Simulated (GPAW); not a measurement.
An input for GPAW 26.7.0 (BaTe (Fm-3m)):

```python
import json
import numpy as np
from gpaw.mpi import world
from gpaw.response.g0w0 import G0W0

gw = G0W0('full.gpw',
    filename='gw',
    kpts=[0, 5],
    bands=(6, 10),
    ecut=160.0,
    integrate_gamma='WS',
    ppa=True,
    ecut_extrapolation=True)
gw.calculate()
res = {mode: {k: v for k, v in r.items() if k != 'sigma_eskwn'}
       for mode, r in gw.all_results.items()}

if world.rank == 0:
    with open('result.json', 'w') as f:
        json.dump(res, f, default=lambda x: x.tolist())
```

The database entry behind the starting cell differs from later determinations by our own check (about 0.2 % short), so it need not match the best structure at ambient conditions.

```sh
mpirun -n 4 gpaw python run.py
```

The stored states that it reads are on a 4×4×4 mesh. The structure is cubic, space group Fm-3m (No. 225). Conventional cell: a = 6.986 Å, b = 6.986 Å, c = 6.986 Å, α = 90.00°, β = 90.00°, γ = 90.00°. Nearest to Ba lie 6 Te at 3.49 Å. Te has 6 Ba at 3.49 Å nearest. Farther neighbours and most contacts between anions are not listed.

Estimate wall time and host memory on 4 MPI ranks of Arm Neoverse V1, shared host.

It took 8.2 min; on shared hardware allow 4.1 min to 16 min. Peak host memory was 1.8 GiB.

The screening grows as filled bands × empty bands × pairs of k points, times the square of the screening basis for the matrix.

[Paths, hosts, dates, memory and timing lines, banners, echoed tables and standing remarks are left out of the program output.]

[Logs are printed without paths, hosts, clocks, repeated set-up lines and the standing remarks that a program may print on its own settings, such as how far it seeks lower states.]

[Runs of the session that timed out or met a known fault of the program may be left out.]

[Hosts, paths, dates, database ids (printed as entryN), source tags and the programs' standing remarks are cut or masked in the printed files.]
